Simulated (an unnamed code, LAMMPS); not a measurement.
# Which site? a vacancy of Si in glassy 63GeO2-37SiO2 (mol %) (105 atoms)

At which site of glassy 63GeO2-37SiO2 (mol %) (105 atoms) does a vacancy of Si cost least, and what about the site decides it?

Method: Kohn-Sham DFT, PBE, PAW (set soft_1), plane waves, in the unnamed code.

### Step 1. Set-up

The cell holds 105 atoms: 22 Ge, 13 Si and 70 O. Its edges and angles: a = 11.890 Å, b = 11.890 Å, c = 11.890 Å, α = 90.0°, β = 90.0°, γ = 90.0°. 105 atoms (22 Ge, 13 Si, 70 O) placed at random at 3.15 g/cm³, melted at 4000 K for 10 ps at fixed volume with the Morse and Coulomb pair potential with partial charges (Pedone, Malavasi, Menziani, Cormack and Segre, J. Phys. Chem. B 110, 11780 (2006)). Quenched from 4000 K to 300 K at 25 K/ps and fixed volume, held 10 ps at zero pressure, then minimised at fixed cell.

Limits known from the start: The quench rate of 25 K/ps is many orders above laboratory rates, so the cell is likely richer in defects and strain than a real sample. The network of bonds at the start is that of the classical potential that made the cell, and needn't be the one that DFT or experiment would give. Only the Γ point is sampled, in a cell whose shortest periodic width is 12 Å.

### Step 2. Single point at the start

The forces at the start show how far the geometry lies from a minimum of this functional.

input.yaml

```yaml
crystal:
  lattice:
    - [11.88987, 0.0, 0.0]
    - [0.0, 11.88987, 0.0]
    - [0.0, 0.0, 11.88987]
  atoms:
    - { symbol: Ge, position: [0.71468, 0.35353, 0.48032] }
    - { symbol: Ge, position: [0.25098, 0.71189, 0.85715] }
    - { symbol: Ge, position: [0.21826, 0.93356, 0.67868] }
    - { symbol: Ge, position: [0.10689, 0.58996, 0.07007] }
    - { symbol: Ge, position: [0.2066, 0.19419, 0.63109] }
    - { symbol: Ge, position: [0.24558, 0.52322, 0.29262] }
    - { symbol: Ge, position: [0.39926, 0.10257, 0.44334] }
    - { symbol: Ge, position: [0.65266, 0.68105, 0.35857] }
    - { symbol: Ge, position: [0.11113, 0.06733, 0.29203] }
    - { symbol: Ge, position: [0.89901, 0.69008, 0.21685] }
    - { symbol: Ge, position: [0.65543, 0.6937, 0.63568] }
    - { symbol: Ge, position: [0.06374, 0.64645, 0.45148] }
    - { symbol: Ge, position: [0.28898, 0.44211, 0.74737] }
    - { symbol: Ge, position: [0.43043, 0.85432, 0.29408] }
    - { symbol: Ge, position: [0.57884, 0.96784, 0.61654] }
    - { symbol: Ge, position: [0.82883, 0.65596, 0.86695] }
    - { symbol: Ge, position: [0.05801, 0.3339, 0.34112] }
    - { symbol: Ge, position: [0.88816, 0.9338, 0.87553] }
    - { symbol: Ge, position: [0.40194, 0.90101, 0.01318] }
    - { symbol: Ge, position: [0.62195, 0.03638, 0.88787] }
    - { symbol: Ge, position: [0.67388, 0.31312, 0.87109] }
    - { symbol: Ge, position: [0.94042, 0.39132, 0.83124] }
    - { symbol: Si, position: [0.74448, 0.11944, 0.21482] }
    - { symbol: Si, position: [0.98667, 0.04893, 0.64043] }
    - { symbol: Si, position: [0.16974, 0.34273, 0.96652] }
    - { symbol: Si, position: [0.94828, 0.44927, 0.56966] }
    - { symbol: Si, position: [0.7809, 0.08725, 0.48118] }
    - { symbol: Si, position: [0.91706, 0.95501, 0.13047] }
    - { symbol: Si, position: [0.21911, 0.8577, 0.43927] }
    - { symbol: Si, position: [0.8195, 0.36513, 0.22154] }
    - { symbol: Si, position: [0.51548, 0.49143, 0.24019] }
    - { symbol: Si, position: [0.6796, 0.51863, 0.05104] }
    - { symbol: Si, position: [0.28806, 0.13591, 0.09181] }
    - { symbol: Si, position: [0.54772, 0.43997, 0.65558] }
    - { symbol: Si, position: [0.50099, 0.22469, 0.22817] }
    - { symbol: O, position: [0.61224, 0.14724, 0.20948] }
    - { symbol: O, position: [0.31449, 0.02048, 0.02344] }
    - { symbol: O, position: [0.08239, 0.95421, 0.631] }
    - { symbol: O, position: [0.21838, 0.82355, 0.76949] }
    - { symbol: O, position: [0.05321, 0.33011, 0.89629] }
    - { symbol: O, position: [0.96973, 0.40409, 0.6915] }
    - { symbol: O, position: [0.89088, 0.78732, 0.87346] }
    - { symbol: O, position: [0.76999, 0.45779, 0.13807] }
    - { symbol: O, position: [0.81532, 0.43616, 0.54484] }
    - { symbol: O, position: [0.75028, 0.97125, 0.89588] }
    - { symbol: O, position: [0.95367, 0.96455, 0.00091] }
    - { symbol: O, position: [0.63336, 0.18022, 0.90957] }
    - { symbol: O, position: [0.25092, 0.07316, 0.71] }
    - { symbol: O, position: [0.12159, 0.77397, 0.47221] }
    - { symbol: O, position: [0.81805, 0.32014, 0.85481] }
    - { symbol: O, position: [0.42056, 0.8621, 0.15138] }
    - { symbol: O, position: [0.69676, 0.69049, 0.4958] }
    - { symbol: O, position: [0.2824, 0.89569, 0.55403] }
    - { symbol: O, position: [0.27968, 0.16015, 0.50702] }
    - { symbol: O, position: [0.80267, 0.23751, 0.17737] }
    - { symbol: O, position: [0.18744, 0.60676, 0.18928] }
    - { symbol: O, position: [0.13723, 0.45026, 0.04315] }
    - { symbol: O, position: [0.16444, 0.96585, 0.37868] }
    - { symbol: O, position: [0.5873, 0.38726, 0.53665] }
    - { symbol: O, position: [0.06465, 0.19146, 0.34643] }
    - { symbol: O, position: [0.45723, 0.20196, 0.35518] }
    - { symbol: O, position: [0.61858, 0.36812, 0.74866] }
    - { symbol: O, position: [0.58463, 0.55394, 0.33809] }
    - { symbol: O, position: [0.97666, 0.65708, 0.33603] }
    - { symbol: O, position: [0.18316, 0.57106, 0.4145] }
    - { symbol: O, position: [0.00459, 0.01538, 0.21149] }
    - { symbol: O, position: [0.26491, 0.38704, 0.87985] }
    - { symbol: O, position: [0.7451, 0.21517, 0.51376] }
    - { symbol: O, position: [0.90836, 0.82728, 0.17126] }
    - { symbol: O, position: [0.40558, 0.19034, 0.13832] }
    - { symbol: O, position: [0.42019, 0.43189, 0.69106] }
    - { symbol: O, position: [0.77672, 0.09051, 0.34561] }
    - { symbol: O, position: [0.75166, 0.67578, 0.7434] }
    - { symbol: O, position: [0.91025, 0.53327, 0.86286] }
    - { symbol: O, position: [0.73731, 0.61795, 0.97792] }
    - { symbol: O, position: [0.69361, 0.9991, 0.53273] }
    - { symbol: O, position: [0.89909, 0.05747, 0.53939] }
    - { symbol: O, position: [0.47896, 0.04858, 0.55065] }
    [... 21 atom lines left out ...]
    - { symbol: O, position: [0.64659, 0.41777, 0.96727] }
    - { symbol: O, position: [0.75058, 0.36519, 0.34043] }
    - { symbol: O, position: [0.57844, 0.57216, 0.65284] }
    - { symbol: O, position: [0.92785, 0.01262, 0.75915] }
    - { symbol: O, position: [0.59066, 0.02401, 0.7474] }
    - { symbol: O, position: [0.26793, 0.58702, 0.77716] }
kpoints:
  mp_grid: { grid: [1, 1, 1] }
hamiltonian:
  xc: pbe
  pseudopotentials: { kind: paw, paw: { folder: soft_1 } }
scf:
  occupations: { method: fermi_dirac, width: 0.05 }
output:
  forces: true
```

Started as:

```console
$ dft run input.yaml --threads 4 --pin off --max-ram 15872MiB --backend cpu --events-out ev --progress --plain --runs-dir out
```

Numbers of over 12 decimals in the logs are rounded to 6 here.

What it wrote:

```text
Engine: dft, aarch64-unknown-linux-gnu
Pseudopotentials: kind: paw
Pseudopotential: Ge, paw, valence charge 14, recommended cutoff 420 eV (normal), soft_1/Ge.paw
Pseudopotential: Si, paw, valence charge 4, recommended cutoff 420 eV (normal), soft_1/Si.paw
Pseudopotential: O, paw, valence charge 6, recommended cutoff 420 eV (normal), soft_1/O.paw
[... 5 lines on functional and potentials left out ...]
Crystal: 105 atoms, lattice volume = 1680.859 Å³
Basis set: ecut = 420 eV, 32795 PW (Γ), exchange–correlation on 160×160×160 points (8 copies of the dense FFT grid, shifted against one another)
Bands: 495, of which v1, the nominal top of the filled ones, is band 390 counted from 1 (389 counted from 0)
Symmetry: 1 space group operations
Space group: P1 (ITA 1), of the structure as read, at distance tolerance 1.2e-4 Å
k-points: 1
[... 7 lines on functional and potentials left out ...]
Initial density: superposition of atomic densities (chi_scale 0.1, normalization cell, long waves kept (reshape's long-wave potential 0.68 eV rms))
Initial wavefunctions: pseudopotential atomic-orbital guess
Functional: x = pbe(κ = 0.804, μ = 0.219515), c = pbe(β = 0.066725)
SCF iter   1: F=—  HF=-142546.354298 eV  |F-HF|=—  |Δ(HF+E_count)|=         —  Δρ=1.09e-1  dr2=1.56e2  ethr=3.10e-3  ⟨swp⟩=5.0  Hψ=1882  notcnv=0  defer=68
preconditioner: auto → Resta (q_TF=auto, 2.401 Å⁻¹)  ε∞=2.4  [insulator: Δε(μ)=2.541 eV  Ē_g=21.346 eV  σ=0.050 eV  W_gap=1.00  n_scr=388 (ndim 8)  ℏωp=25.3 eV  f_vac=0.206  D(μ)=0.00/eV (n_scr^D=0)  ε∞_Penn≈2.4]
SCF iter   2: F=—  HF=-142503.393983 eV  |F-HF|=—  |Δ(HF+E_count)|=    4.30e1  Δρ=4.24e-2  dr2=1.44e1  ethr=3.10e-3  ⟨swp⟩=3.0  Hψ=1353  notcnv=0  defer=100
SCF iter   3: F=—  HF=-142500.513119 eV  |F-HF|=—  |Δ(HF+E_count)|=    2.88e0  Δρ=1.77e-2  dr2=3.64e0  ethr=1.84e-3  ⟨swp⟩=2.0  Hψ=525  notcnv=0  defer=57
automatic band count: iteration 3 solves 452 bands in place of 495: the levels show a gap, and the empty bands left out lie too high to hold charge; the band table lists the bands solved (type scf.n_extra_bands for more)
SCF iter   4: F=—  HF=-142500.010055 eV  |F-HF|=—  |Δ(HF+E_count)|=   5.03e-1  Δρ=3.42e-3  dr2=1.66e-1  ethr=4.66e-4  ⟨swp⟩=3.0  Hψ=743  notcnv=0  defer=57
SCF iter   5: F=—  HF=-142499.972800 eV  |F-HF|=—  |Δ(HF+E_count)|=   3.73e-2  Δρ=1.47e-3  dr2=3.46e-2  ethr=2.12e-5  ⟨swp⟩=2.0  Hψ=915  notcnv=0  defer=57
SCF iter   6: F=—  HF=-142500.004539 eV  |F-HF|=—  |Δ(HF+E_count)|=   3.17e-2  Δρ=8.22e-4  dr2=8.98e-3  ethr=4.43e-6  ⟨swp⟩=2.0  Hψ=675  notcnv=0  defer=57
SCF iter   7: F=—  HF=-142500.002922 eV  |F-HF|=—  |Δ(HF+E_count)|=   1.62e-3  Δρ=1.95e-4  dr2=6.39e-4  ethr=1.15e-6  ⟨swp⟩=2.0  Hψ=770  notcnv=0  defer=57
SCF iter   8: F=—  HF=-142500.003209 eV  |F-HF|=—  |Δ(HF+E_count)|=   2.87e-4  Δρ=8.27e-5  dr2=9.99e-5  ethr=8.19e-8  ⟨swp⟩=2.0  Hψ=638  notcnv=0  defer=57
SCF iter   9: F=—  HF=-142500.003057 eV  |F-HF|=—  |Δ(HF+E_count)|=   1.52e-4  Δρ=4.57e-5  dr2=2.84e-5  ethr=1.28e-8  ⟨swp⟩=2.0  Hψ=675  notcnv=0  defer=57
SCF iter  10: F=—  HF=-142500.003052 eV  |F-HF|=—  |Δ(HF+E_count)|=   5.07e-6  Δρ=9.08e-6  dr2=1.37e-6  ethr=3.65e-9  ⟨swp⟩=2.0  Hψ=672  notcnv=0  defer=57
SCF iter  11: F=—  HF=-142500.003052 eV  |F-HF|=—  |Δ(HF+E_count)|=   2.73e-7  Δρ=7.23e-6  dr2=6.74e-7  ethr=1.75e-10  ⟨swp⟩=2.0  Hψ=763  notcnv=0  defer=57
SCF iter  12: F=-142500.003052 eV  HF=-142500.003052 eV  |F-HF|=1.57e-8  |Δ(HF+E_count)|=   1.04e-7  Δρ=1.31e-6  dr2=3.02e-8  ethr=1.28e-11  ⟨swp⟩=3.0  Hψ=1786  notcnv=0
SCF 1 converged in 12 iterations: F = -142500.003052 eV  dr2 = 3.02e-8
  greatest PAW one-centre occupation: 0.999 electrons in one spin orbital (limit 2), on the Ge atom at site 12 (counted from 0), in its partial waves of l = 2
SCF converged after 12 iterations
Free energy (F): -142500.003052 eV
Harris-Foulkes:  -142500.003052 eV  (|F-HF|=1.57e-8)
Internal energy: -142500.003052 eV  (E = F + TS)
E sigma→0 (E₀):  -142500.003052 eV
Fermi energy:    3.189356 eV
--- Per-component energies (eV) ---
  E_band       = -7578.698480
  E_kinetic    = 14545.759303
  E_local      = -110011.232840  (includes V_loc(G=0)·N_el)
  E_nonlocal   = 8976.263557
  E_hartree    = 48609.713997
  E_xc         = -7268.150583
  E_vxc        = -8387.671819  (∫ρ·V_xc dr)
  E_paw        = -62623.898345  (= ΣΔE_a)
  E_vpaw       = -9921.320167  (= ΣTr[D̂ρ^β])
  E_aug_tail   = 0.056836  (compensation charges beyond the density's cutoff)
  E_ewald      = -34728.514978
  E_smearing   = -0.000000  (= −TS)
  E_closure    = -0.000000  (closes the sum)
  Σ components = -142500.003052   (vs F -142500.003052, Δ=0.00e0)
--- Forces (eV/Å), atoms counted from 1 ---
  atom   1  Ge     1.69029438    -0.69893441    -0.41286712
  atom   2  Ge     0.26800916    -0.27383499     0.45478526
  atom   3  Ge    -0.74259993     1.48299020    -0.92796001
  atom   4  Ge     0.79830578    -0.84961312     0.57199920
  atom   5  Ge     0.30061938    -1.86026771     0.29435326
  atom   6  Ge    -1.69348959     0.03041073    -0.18182098
  atom   7  Ge     0.28090216    -1.02357618    -0.34205351
  atom   8  Ge    -0.58526392    -0.07821654     0.06580126
  atom   9  Ge     0.52971491    -0.19086928    -0.78301644
  atom  10  Ge     1.08795800     0.57841559     1.14873007
  atom  11  Ge    -0.16004708     0.09946591     0.03522420
  atom  12  Ge     0.05841691    -0.76692418    -1.72713331
  atom  13  Ge    -0.20391966    -0.21046991     1.08244228
  atom  14  Ge    -0.38645855     0.69271851     0.94756935
[...]
atom 104  O     -0.63364817     0.82722819    -0.09096442
  atom 105  O      0.17709915     0.52876902    -0.88018853
  max |Σ_I F_I| component: 1.16e-4 eV/Å
```

The job ended after 30 s (4 threads of Arm Neoverse V1, shared host; peak memory 2.4 GiB).

Reading the cycles: dr2 is the Hartree energy of the density residual (eV), the measure of convergence; HF is the Harris–Foulkes estimate of the energy, which meets the free energy F at convergence.

The r.m.s. force at the start is 0.77 eV/Å.

### Step 3. Relaxation

The atoms are relaxed in the fixed cell, aiming at the force tolerance of the input.

input.yaml

```yaml
crystal:
  lattice:
    - [11.88987, 0.0, 0.0]
    - [0.0, 11.88987, 0.0]
    - [0.0, 0.0, 11.88987]
  atoms:
    [... the 105 atom lines of step 2 ...]
kpoints:
  mp_grid: { grid: [1, 1, 1] }
hamiltonian:
  xc: pbe
  pseudopotentials: { kind: paw, paw: { folder: soft_1 } }
scf:
  occupations: { method: fermi_dirac, width: 0.05 }
output:
  forces: true
relax:
  f_tol: 0.05
  max_steps: 120
```

What it wrote:

```text
[...]
Crystal: 105 atoms, lattice volume = 1680.859 Å³
Basis set: ecut = 420 eV, 32795 PW (Γ), exchange–correlation on 160×160×160 points (8 copies of the dense FFT grid, shifted against one another)
Bands: 495, of which v1, the nominal top of the filled ones, is band 390 counted from 1 (389 counted from 0)
Symmetry: 1 space group operations
[...]
k-points: 1
[...]
SCF iter   1: F=—  HF=-142546.354297 eV  |F-HF|=—  |Δ(HF+E_count)|=         —  Δρ=1.09e-1  dr2=1.56e2  ethr=3.10e-3  ⟨swp⟩=5.0  Hψ=1882  notcnv=0  defer=68
[...]
SCF iter   8: F=—  HF=-142500.003048 eV  |F-HF|=—  |Δ(HF+E_count)|=   2.79e-4  Δρ=8.46e-5  dr2=1.03e-4  ethr=8.02e-8  ⟨swp⟩=2.0  Hψ=674  notcnv=0  defer=100
SCF iter   9: F=-142500.003037 eV  HF=-142500.003056 eV  |F-HF|=1.97e-5  |Δ(HF+E_count)|=   8.47e-6  Δρ=4.45e-5  dr2=2.72e-5  ethr=8.01e-9  ⟨swp⟩=3.0  Hψ=1613  notcnv=0
SCF 1 converged in 9 iterations: F = -142500.003037 eV  dr2 = 2.72e-5
[...]
relax step   1: F+E_penalty+E_count = -142500.00303681 eV  Δ(F+E_penalty+E_count) = +0.000e0 eV  max|allowed force component| = 2.267e0 eV/Å  Δτ_max = 0.0000 Å  (9 SCF iters, dr2 threshold 6.25e-5 eV, accepted)
[...]
relax step   2: F+E_penalty+E_count = -142503.20224737 eV  Δ(F+E_penalty+E_count) = -3.199e0 eV  max|allowed force component| = 1.644e0 eV/Å  Δτ_max = 0.1448 Å  (7 SCF iters, dr2 threshold 1.00e-4 eV, accepted)
[...]
relax step   3: F+E_penalty+E_count = -142506.44553046 eV  Δ(F+E_penalty+E_count) = -3.243e0 eV  max|allowed force component| = 8.129e-1 eV/Å  Δτ_max = 0.1948 Å  (7 SCF iters, dr2 threshold 1.00e-4 eV, accepted)
relax step   4: F+E_penalty+E_count = -142506.99952987 eV  Δ(F+E_penalty+E_count) = -5.540e-1 eV  max|allowed force component| = 1.884e-1 eV/Å  Δτ_max = 0.2000 Å  (7 SCF iters, dr2 threshold 1.00e-4 eV, accepted)
relax step   5: F+E_penalty+E_count = -142507.21710794 eV  Δ(F+E_penalty+E_count) = -2.176e-1 eV  max|allowed force component| = 1.391e-1 eV/Å  Δτ_max = 0.2000 Å  (10 SCF iters, accepted)
relax step   6: F+E_penalty+E_count = -142507.33211566 eV  Δ(F+E_penalty+E_count) = -1.150e-1 eV  max|allowed force component| = 1.005e-1 eV/Å  Δτ_max = 0.2000 Å  (10 SCF iters, accepted)
relax step   7: F+E_penalty+E_count = -142507.38061215 eV  Δ(F+E_penalty+E_count) = -4.850e-2 eV  max|allowed force component| = 1.230e-1 eV/Å  Δτ_max = 0.2000 Å  (8 SCF iters, dr2 threshold 5.28e-6 eV, accepted)
relax step   8: F+E_penalty+E_count = -142507.41233116 eV  Δ(F+E_penalty+E_count) = -3.172e-2 eV  max|allowed force component| = 1.071e-1 eV/Å  Δτ_max = 0.2000 Å  (7 SCF iters, dr2 threshold 7.91e-6 eV, accepted)
relax step   9: F+E_penalty+E_count = -142507.44863706 eV  Δ(F+E_penalty+E_count) = -3.631e-2 eV  max|allowed force component| = 4.307e-2 eV/Å  Δτ_max = 0.2000 Å  (7 SCF iters, dr2 threshold 8.69e-6 eV, accepted)
relax step  10: F+E_penalty+E_count = -142507.44863933 eV  Δ(F+E_penalty+E_count) = -2.265e-6 eV  max|allowed force component| = 4.304e-2 eV/Å  Δτ_max = 0.0000 Å  (5 SCF iters, accepted)
relax step  11: F+E_penalty+E_count = -142507.45200785 eV  Δ(F+E_penalty+E_count) = -3.369e-3 eV  max|allowed force component| = 1.741e-1 eV/Å  Δτ_max = 0.1384 Å  (9 SCF iters, accepted)
relax step  12: F+E_penalty+E_count = -142507.46163896 eV  Δ(F+E_penalty+E_count) = -9.631e-3 eV  max|allowed force component| = 1.075e-1 eV/Å  Δτ_max = 0.0459 Å  (6 SCF iters, dr2 threshold 3.03e-5 eV, accepted)
relax step  13: F+E_penalty+E_count = -142507.46309664 eV  Δ(F+E_penalty+E_count) = -1.458e-3 eV  max|allowed force component| = 1.470e-2 eV/Å  Δτ_max = 0.0087 Å  (6 SCF iters, dr2 threshold 4.40e-6 eV, accepted)
[...]
relax step  14: F+E_penalty+E_count = -142507.46309673 eV  Δ(F+E_penalty+E_count) = -9.092e-8 eV  max|allowed force component| = 1.479e-2 eV/Å  Δτ_max = 0.0000 Å  (3 SCF iters, accepted)
SCF converged after 3 iterations
Free energy (F): -142507.463097 eV
[...]
Internal energy: -142507.463097 eV  (E = F + TS)
E sigma→0 (E₀):  -142507.463097 eV
Fermi energy:    3.010995 eV
[...]
Σ components = -142507.463097   (vs F -142507.463097, Δ=0.00e0)
--- Forces (eV/Å), atoms counted from 1 ---
  atom   1  Ge     0.00074402    -0.00198923    -0.00269398
  atom   2  Ge    -0.00577718    -0.00594552    -0.00542035
  atom   3  Ge     0.00224847     0.00389284    -0.00303386
  atom   4  Ge    -0.00722736    -0.00258209    -0.00233648
[...]
atom 105  O     -0.00007687     0.00377923     0.00141030
  max |Σ_I F_I| component: 1.20e-4 eV/Å
--- Relaxed structure (14 steps of the walk, 14 accepted, 0 SCFs on fresh bases) ---
  F+E_penalty+E_count = -142507.46309673 eV   max|allowed force component| = 1.479e-2 eV/Å
  atoms:
    - { symbol: Ge, position: [0.726220, 0.356389, 0.488433] }
    - { symbol: Ge, position: [0.256927, 0.702729, 0.858194] }
    - { symbol: Ge, position: [0.210697, 0.919646, 0.669812] }
    - { symbol: Ge, position: [0.095730, 0.595917, 0.066534] }
[...]
- { symbol: O, position: [0.295811, 0.580920, 0.772373] }
```

Wall time 4.5 min (4 threads); peak memory 2.4 GiB; 17 min of CPU time.

The relaxation converged after 14 steps, 7.46 eV below its start, with a largest force component of 0.015 eV/Å.

(Part 1 of 3 ends here.)

[Logs are printed without paths, hosts, clocks, repeated set-up lines and the standing remarks that a program may print on its own settings, such as how far it seeks lower states.]

[Hosts, paths, dates, database ids (printed as entryN), source tags and the programs' standing remarks are cut or masked in the printed files.]
